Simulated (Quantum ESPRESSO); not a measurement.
# CaCo2P2: parallel and opposed starts, part 2 of 3

A self-consistent run ends on one state, which hangs on the start. Several orders of CaCo2P2 are started in Quantum ESPRESSO and their energies compared.

Quantum ESPRESSO 7.5; PBEsol; plane waves with GBRV 1.5 PBEsol potentials, no spin-orbit coupling.

So far: The structure; Run 1 (ferro ++).

## Step 3: Run 2, typed as antiferro +−

The input, pw.in:

```
&CONTROL
  calculation = 'scf'
  prefix = 'pwscf'
  outdir = './tmp'
  pseudo_dir = './pseudo'
  disk_io = 'nowf'
/
&SYSTEM
  ibrav = 0
  nat = 5
  ntyp = 4
  ecutwfc = 40
  ecutrho = 280
  nbnd = 37
  occupations = 'smearing'
  smearing = 'fd'
  degauss = 0.00734986
  nspin = 2
  starting_magnetization(1) = 0
  starting_magnetization(2) = 0.1176
  starting_magnetization(3) = -0.1176
  starting_magnetization(4) = 0
/
&ELECTRONS
  conv_thr = 1d-08
  electron_maxstep = 150
  mixing_beta = 0.3
/
ATOMIC_SPECIES
Ca     40.0780 ca_pbesol_v1.uspp.F.UPF
Co1    58.9332 co_pbesol_v1.2.uspp.F.UPF
Co2    58.9332 co_pbesol_v1.2.uspp.F.UPF
P      30.9738 p_pbesol_v1.5.uspp.F.UPF
CELL_PARAMETERS angstrom
  -1.9227612380    1.9227612380    4.7599417036
   1.9227612380   -1.9227612380    4.7599417036
   1.9227612380    1.9227612380   -4.7599417036
ATOMIC_POSITIONS crystal
Ca      0.0000000000    0.0000000000    0.0000000000
Co1     0.2500000000    0.7500000000    0.5000000000
Co2     0.7500000000    0.2500000000    0.5000000000
P       0.6343299000    0.6343299000    0.0000000000
P       0.3656701000    0.3656701000    0.0000000000
K_POINTS automatic
10 10 10 0 0 0
```

Started as:

```sh
$ OMP_NUM_THREADS=1 mpirun -n 4 pw.x -nk 4 -in pw.in > pw.out
```

Output:

```text
[banner, memory and clock lines left out]
Program PWSCF v.7.5 starts

     Message from routine setup:
     using ibrav=0 with symmetry is DISCOURAGED, use correct ibrav instead

     bravais-lattice index     =            0
     lattice parameter (alat)  =      10.3593  a.u.
     unit-cell volume          =     475.0168 (a.u.)^3
     number of atoms/cell      =            5
     number of atomic types    =            4
     number of electrons       =        54.00
     number of Kohn-Sham states=           37
     kinetic-energy cutoff     =      40.0000  Ry
     charge density cutoff     =     280.0000  Ry
     scf convergence threshold =      1.0E-08
     mixing beta               =       0.3000
     number of iterations used =            8  plain     mixing
     Exchange-correlation= SLA  PW   PSX  PSC
                           (   1   4  10   8   0   0   0)

     celldm(1)=  10.359262  celldm(2)=   0.000000  celldm(3)=   0.000000
     celldm(4)=   0.000000  celldm(5)=   0.000000  celldm(6)=   0.000000

     crystal axes: (cart. coord. in units of alat)
               a(1) = (  -0.350748   0.350748   0.868304 )
               a(2) = (   0.350748  -0.350748   0.868304 )
               a(3) = (   0.350748   0.350748  -0.868304 )

     reciprocal axes: (cart. coord. in units 2 pi/alat)
               b(1) = ( -0.000000  1.425524  0.575835 )
               b(2) = (  1.425524 -0.000000  0.575835 )
               b(3) = (  1.425524  1.425524  0.000000 )

     PseudoPot. # 1 for Ca read from file:
     ca_pbesol_v1.uspp.F.UPF
     Pseudo is Ultrasoft + core correction, Zval = 10.0

     PseudoPot. # 2 for Co read from file:
     co_pbesol_v1.2.uspp.F.UPF
     Pseudo is Ultrasoft + core correction, Zval = 17.0

     PseudoPot. # 3 for Co read from file:
     co_pbesol_v1.2.uspp.F.UPF
     Pseudo is Ultrasoft + core correction, Zval = 17.0

     PseudoPot. # 4 for P  read from file:
     p_pbesol_v1.5.uspp.F.UPF
     Pseudo is Ultrasoft + core correction, Zval =  5.0

     atomic species   valence    mass     pseudopotential
     Ca               10.00    40.07800     Ca( 1.00)
     Co1              17.00    58.93320     Co( 1.00)
     Co2              17.00    58.93320     Co( 1.00)
     P                 5.00    30.97380     P ( 1.00)

     Starting magnetic structure
     atomic species   magnetization
     Ca              0.000
     Co1             0.118
     Co2            -0.118
     P               0.000

      8 Sym. Ops. (no inversion) found

   Cartesian axes

     site n.     atom                  positions (alat units)
         1        Ca     tau(   1) = (   0.0000000   0.0000000   0.0000000  )
         2        Co1    tau(   2) = (   0.3507482  -0.0000000   0.4341519  )
         3        Co2    tau(   3) = (  -0.0000000   0.3507482   0.4341519  )
         4        P      tau(   4) = (   0.0000000   0.0000000   1.1015821  )
         5        P      tau(   5) = (   0.0000000   0.0000000   0.6350255  )

     number of k points=   102  Fermi-Dirac smearing, width (Ry)=  0.0073

     Number of k-points >= 100: set verbosity='high' to print them.

     Dense  grid:    37631 G-vectors     FFT dimensions: (  60,  60,  60)

     Smooth grid:    16257 G-vectors     FFT dimensions: (  45,  45,  45)

     Check: negative core charge=   -0.000022
     Generating pointlists ...
     new r_m :   0.2261 (alat units)  2.3423 (a.u.) for type    1
     new r_m :   0.1667 (alat units)  1.7272 (a.u.) for type    2
     new r_m :   0.1667 (alat units)  1.7272 (a.u.) for type    3
     new r_m :   0.1667 (alat units)  1.7272 (a.u.) for type    4

     Initial potential from superposition of free atoms

     starting charge      51.9945, renormalised to      54.0000
     Starting wfcs are   44 randomized atomic wfcs

     Self-consistent Calculation

     iteration #  1     ecut=    40.00 Ry     beta= 0.30
     Davidson diagonalization with overlap
     ethr =  1.00E-02,  avg # of iterations =  3.9

     total energy              =    -694.53936662 Ry
     estimated scf accuracy    <      22.05743771 Ry

     total magnetization       =    -0.00 Bohr mag/cell
     absolute magnetization    =     2.30 Bohr mag/cell

     iteration #  2     ecut=    40.00 Ry     beta= 0.30
     Davidson diagonalization with overlap
     ethr =  1.00E-02,  avg # of iterations =  3.0

     total energy              =    -701.35374467 Ry
     estimated scf accuracy    <      27.63183130 Ry

     total magnetization       =    -0.00 Bohr mag/cell
     absolute magnetization    =     0.23 Bohr mag/cell

     [... further iterations left out ...]

     iteration # 21     ecut=    40.00 Ry     beta= 0.30
     Davidson diagonalization with overlap
     ethr =  5.53E-11,  avg # of iterations =  2.4

     total energy              =    -702.68739885 Ry
     estimated scf accuracy    <       0.00000001 Ry

     total magnetization       =     0.00 Bohr mag/cell
     absolute magnetization    =     0.00 Bohr mag/cell

     iteration # 22     ecut=    40.00 Ry     beta= 0.30
     Davidson diagonalization with overlap
     ethr =  2.59E-11,  avg # of iterations =  2.8

     Magnetic moment per site  (integrated on atomic sphere of radius R)
     atom   1 (R=0.226)  charge=  8.5312  magn=  0.0000
     atom   2 (R=0.167)  charge= 15.0951  magn=  0.0000
     atom   3 (R=0.167)  charge= 15.0951  magn=  0.0003
     atom   4 (R=0.167)  charge=  2.5060  magn=  0.0000
     atom   5 (R=0.167)  charge=  2.5060  magn=  0.0000

     End of self-consistent calculation

     Number of k-points >= 100: set verbosity='high' to print the bands.

     the Fermi energy is    13.5320 ev

!    total energy              =    -702.68739888 Ry
     estimated scf accuracy    <          2.2E-09 Ry
     smearing contrib. (-TS)   =      -0.01154655 Ry
     internal energy E=F+TS    =    -702.67585233 Ry

     The total energy is F=E-TS. E is the sum of the following terms:
     one-electron contribution =    -496.00958058 Ry
     hartree contribution      =     274.81396840 Ry
     xc contribution           =     -88.69655416 Ry
     ewald contribution        =    -392.78368599 Ry

     total magnetization       =     0.00 Bohr mag/cell
     absolute magnetization    =     0.00 Bohr mag/cell

     convergence has been achieved in  22 iterations
```

Elapsed: 5.2 min, on 4 MPI ranks of Intel Xeon Platinum 8259CL at 2.50GHz (Skylake/Cascade Lake), shared host; peak memory 0.8 GiB; 21 min of CPU time.

Spin moment in the atom's sphere by atom:

| atom | spin moment in the atom's sphere (μB) |
| --- | --- |
| Ca1 | 0.0000 |
| Co2 | 0.0000 |
| Co3 | 0.0003 |
| P4 | 0.0000 |
| P5 | 0.0000 |

This step gave:

| Property | Result |
| --- | --- |
| smearing term TS | 0.1571 eV |
| magnetization | 0 μB |
| absolute magnetization | 0 μB |
| final state | non-magnetic |

Valence density in the ac plane of the conventional cell at fractional y = 0.000, with atoms of Ca and Co and P within 0.2 Å of it. It is the smooth field of the valence electrons, not physical close to the nuclei.

Ten steps, logarithmic in the rise over the least value, from '0' (0 e/Å³) to '9' (38 e/Å³), each cell a mean:
```
55410000000245
43200000000123
10000000000000
00000112110000
00001466531000
00113699852100
11112589742111
11211244321221
31111111111212
11111000001111
11110000000111
11100000000011
11100000000011
11110000000111
21111000001111
21221122111211
11212466532121
11113699852111
00012589741000
00001244320000
00000011100000
21100000000012
54310000000234
45420000000355
```
Columns run along a (3.8 Å), rows up along c (9.5 Å), edges of the conventional cell, whose origin can differ from the input's. Atoms in or near the plane, at fractional coordinates: Ca at (0.00, 0.00), Co at (0.50, 0.25), Co at (0.50, 0.75), P at (0.00, 0.63), P at (0.00, 0.37).

## Step 4: Run 3 (antiferro q=(1/2,1/2,1/2) +−−+)

The cell is doubled to 10 atoms to hold this order. The wavevector q is in fractions of the reciprocal vectors of the crystal's primitive cell, as the cells of these inputs are built from it; moments change sign between cells as cos(2π q·R).

The input, pw.in:

```
&CONTROL
  calculation = 'scf'
  prefix = 'pwscf'
  outdir = './tmp'
  pseudo_dir = './pseudo'
  disk_io = 'nowf'
/
&SYSTEM
  ibrav = 0
  nat = 10
  ntyp = 4
  ecutwfc = 40
  ecutrho = 280
  nbnd = 69
  occupations = 'smearing'
  smearing = 'fd'
  degauss = 0.00734986
  nspin = 2
  starting_magnetization(1) = 0
  starting_magnetization(2) = 0.1176
  starting_magnetization(3) = -0.1176
  starting_magnetization(4) = 0
/
&ELECTRONS
  conv_thr = 2d-08
  electron_maxstep = 150
  mixing_beta = 0.3
/
ATOMIC_SPECIES
Ca     40.0780 ca_pbesol_v1.uspp.F.UPF
Co1    58.9332 co_pbesol_v1.2.uspp.F.UPF
Co2    58.9332 co_pbesol_v1.2.uspp.F.UPF
P      30.9738 p_pbesol_v1.5.uspp.F.UPF
CELL_PARAMETERS angstrom
  -3.8455224760    3.8455224760    9.5198834072
   0.0000000000    0.0000000000    9.5198834072
   0.0000000000    3.8455224760    0.0000000000
ATOMIC_POSITIONS crystal
Ca      0.0000000000    0.0000000000    0.0000000000
Ca      0.5000000000    0.0000000000    0.0000000000
Co1     0.5000000000    0.7500000000    0.5000000000
Co2     0.0000000000    0.7500000000    0.5000000000
Co2     0.0000000000    0.2500000000    0.5000000000
Co1     0.5000000000    0.2500000000    0.5000000000
P       0.0000000000    0.6343299000    0.0000000000
P       0.5000000000    0.6343299000    0.0000000000
P       0.0000000000    0.3656701000    0.0000000000
P       0.5000000000    0.3656701000    0.0000000000
K_POINTS automatic
5 10 10 0 0 0
```

Output:

```text
     [... lines left out ...]
Program PWSCF v.7.5 starts
     [... lines left out ...]
     number of atoms/cell      =           10
     [... lines left out ...]
     number of electrons       =       108.00
     number of Kohn-Sham states=           69
     kinetic-energy cutoff     =      40.0000  Ry
     charge density cutoff     =     280.0000  Ry
     scf convergence threshold =      2.0E-08
     [... lines left out ...]
     16 Sym. Ops., with inversion, found ( 8 have fractional translation)
     [... lines left out ...]
     number of k points=    63  Fermi-Dirac smearing, width (Ry)=  0.0073
     [... lines left out ...]
     iteration # 25     ecut=    40.00 Ry     beta= 0.30
     [... lines left out ...]
     Magnetic moment per site  (integrated on atomic sphere of radius R)
     atom   1 (R=0.113)  charge=  8.5312  magn=  0.0000
     atom   2 (R=0.113)  charge=  8.5312  magn=  0.0000
     atom   3 (R=0.083)  charge= 15.0943  magn= -0.0000
     atom   4 (R=0.083)  charge= 15.0943  magn= -0.0000
     atom   5 (R=0.083)  charge= 15.0943  magn= -0.0000
     atom   6 (R=0.083)  charge= 15.0943  magn= -0.0000
     atom   7 (R=0.083)  charge=  2.5055  magn=  0.0000
     atom   8 (R=0.083)  charge=  2.5055  magn=  0.0000
     atom   9 (R=0.083)  charge=  2.5055  magn=  0.0000
     atom  10 (R=0.083)  charge=  2.5055  magn=  0.0000
     [... lines left out ...]
     the Fermi energy is    13.5320 ev
!    total energy              =   -1405.37479773 Ry
     estimated scf accuracy    <          9.9E-10 Ry
     smearing contrib. (-TS)   =      -0.02309312 Ry
     [... lines left out ...]
     total magnetization       =    -0.00 Bohr mag/cell
     absolute magnetization    =     0.00 Bohr mag/cell
     convergence has been achieved in  25 iterations
```

Run time: 14 min. Hardware: 4 MPI ranks; peak memory 1.4 GiB; 55 min of CPU time.

The spin moment in the atom's sphere vanishes on all atoms.

This step gave:

```yaml
smearing_term_ts: 0.3142 eV
magnetization: 0 μB
absolute_magnetization: 0 μB
final_state: non-magnetic
```

## Step 5: Run 4, typed as no spin polarisation

The input, pw.in:

```
&CONTROL
  calculation = 'scf'
  prefix = 'pwscf'
  outdir = './tmp'
  pseudo_dir = './pseudo'
  disk_io = 'nowf'
/
&SYSTEM
  ibrav = 0
  nat = 5
  ntyp = 3
  ecutwfc = 40
  ecutrho = 280
  nbnd = 37
  occupations = 'smearing'
  smearing = 'fd'
  degauss = 0.00734986
/
&ELECTRONS
  conv_thr = 1d-08
  electron_maxstep = 150
  mixing_beta = 0.3
/
ATOMIC_SPECIES
Ca     40.0780 ca_pbesol_v1.uspp.F.UPF
Co     58.9332 co_pbesol_v1.2.uspp.F.UPF
P      30.9738 p_pbesol_v1.5.uspp.F.UPF
CELL_PARAMETERS angstrom
  -1.9227612380    1.9227612380    4.7599417036
   1.9227612380   -1.9227612380    4.7599417036
   1.9227612380    1.9227612380   -4.7599417036
ATOMIC_POSITIONS crystal
Ca      0.0000000000    0.0000000000    0.0000000000
Co      0.2500000000    0.7500000000    0.5000000000
Co      0.7500000000    0.2500000000    0.5000000000
P       0.6343299000    0.6343299000    0.0000000000
P       0.3656701000    0.3656701000    0.0000000000
K_POINTS automatic
10 10 10 0 0 0
```

Output:

```text
     [... lines left out ...]
Program PWSCF v.7.5 starts
     [... lines left out ...]
     number of atoms/cell      =            5
     [... lines left out ...]
     number of electrons       =        54.00
     number of Kohn-Sham states=           37
     kinetic-energy cutoff     =      40.0000  Ry
     charge density cutoff     =     280.0000  Ry
     scf convergence threshold =      1.0E-08
     [... lines left out ...]
     16 Sym. Ops., with inversion, found
     [... lines left out ...]
     number of k points=   102  Fermi-Dirac smearing, width (Ry)=  0.0073
     [... lines left out ...]
     iteration # 16     ecut=    40.00 Ry     beta= 0.30
     [... lines left out ...]
     the Fermi energy is    13.5320 ev
!    total energy              =    -702.68740269 Ry
     estimated scf accuracy    <          2.8E-10 Ry
     smearing contrib. (-TS)   =      -0.01154654 Ry
     [... lines left out ...]
     convergence has been achieved in  16 iterations
```

Run time: 2.1 min. Hardware: 4 MPI ranks; peak memory 0.55 GiB; 8.2 min of CPU time.

Read from the output:

- smearing term TS: 0.1571 eV
- final state: non-magnetic (no spin polarisation)

## Step 6: Ranking

An order is kept where moments of 0.15 μB or more survive with the typed signs; meshes match where a doubled cell samples the same k points as the first cell.

Orders:

| start | final state | typed order kept | energy over the lowest (meV a seeded atom) | largest site moment (μB) | net moment (μB a cell of the first run) | mesh matched | CPU time (s) |
| --- | --- | --- | --- | --- | --- | --- | --- |
| ferro ++ | ferromagnetic | yes | 0 | 0.5382 | 1.097 | yes | 939.5 |
| antiferro +- | non-magnetic | no | 13.31 | 0 | 0 | yes | 1252 |
| antiferro q=(1/2,1/2,1/2) +--+ | non-magnetic | no | 13.31 | 0 | 0 | yes | 3329 |
| no spin polarisation | non-magnetic | - | 13.28 | 0 | 0 | yes | 491.6 |

## Step 7: The lowest state again, with its states saved

pw.in, as its differences from that of step 5:

```diff
@@ -5,3 +5,3 @@
   pseudo_dir = './pseudo'
-  disk_io = 'nowf'
+  disk_io = 'low'
 /
@@ -9,2 +9,3 @@
   ibrav = 0
+  celldm(1) = 8
   nat = 5
@@ -13,3 +14,3 @@
   ecutrho = 280
-  nbnd = 37
+  nbnd = 43
   occupations = 'smearing'
@@ -17,2 +18,6 @@
   degauss = 0.00734986
+  nspin = 2
+  starting_magnetization(1) = 0
+  starting_magnetization(2) = 0.1176
+  starting_magnetization(3) = 0
 /
@@ -27,6 +32,6 @@
 P      30.9738 p_pbesol_v1.5.uspp.F.UPF
-CELL_PARAMETERS angstrom
-  -1.9227612380    1.9227612380    4.7599417036
-   1.9227612380   -1.9227612380    4.7599417036
-   1.9227612380    1.9227612380   -4.7599417036
+CELL_PARAMETERS alat
+  -0.4541865178583    0.4541865178583    1.1243732736236
+   0.4541865178583   -0.4541865178583    1.1243732736236
+   0.4541865178583    0.4541865178583   -1.1243732736236
 ATOMIC_POSITIONS crystal
```

Output:

```text
     [... lines left out ...]
Program PWSCF v.7.5 starts
     [... lines left out ...]
     number of atoms/cell      =            5
     [... lines left out ...]
     number of electrons       =        54.00
     number of Kohn-Sham states=           43
     kinetic-energy cutoff     =      40.0000  Ry
     charge density cutoff     =     280.0000  Ry
     scf convergence threshold =      1.0E-08
     [... lines left out ...]
     16 Sym. Ops., with inversion, found
     [... lines left out ...]
     number of k points=   102  Fermi-Dirac smearing, width (Ry)=  0.0073
     [... lines left out ...]
     iteration # 16     ecut=    40.00 Ry     beta= 0.30
     [... lines left out ...]
     Magnetic moment per site  (integrated on atomic sphere of radius R)
     atom   1 (R=0.293)  charge=  8.5326  magn=  0.0063
     atom   2 (R=0.216)  charge= 15.0915  magn=  0.5381
     atom   3 (R=0.216)  charge= 15.0915  magn=  0.5381
     atom   4 (R=0.216)  charge=  2.5080  magn=  0.0035
     atom   5 (R=0.216)  charge=  2.5080  magn=  0.0035
     [... lines left out ...]
     the Fermi energy is    13.5129 ev
!    total energy              =    -702.68935473 Ry
     estimated scf accuracy    <          2.8E-09 Ry
     smearing contrib. (-TS)   =      -0.00736935 Ry
     [... lines left out ...]
     total magnetization       =     1.10 Bohr mag/cell
     absolute magnetization    =     1.21 Bohr mag/cell
     convergence has been achieved in  16 iterations
```

Wall time 4 min (4 MPI ranks); peak memory 0.82 GiB.

Numbers from this step:

```
smearing term TS       : 0.1003 eV
magnetization          : 1.097 μB
absolute magnetization : 1.209 μB
final state            : ferromagnetic
largest moment         : 0.5381 μB
```

[end of part 2 of 3]

[Logs and program files are shortened in this print: banners, set-up blocks, solver, clock and traceback lines can be left out without a mark of their own.]

[Logs are printed without paths, hosts, clocks, repeated set-up lines and the standing remarks that a program may print on its own settings, such as how far it seeks lower states.]

[Hosts, paths, dates, database ids (printed as entryN), source tags and the programs' standing remarks are cut or masked in the printed files.]

[Where a cell is said to come from a database of computed structures, the database is the Materials Project.]
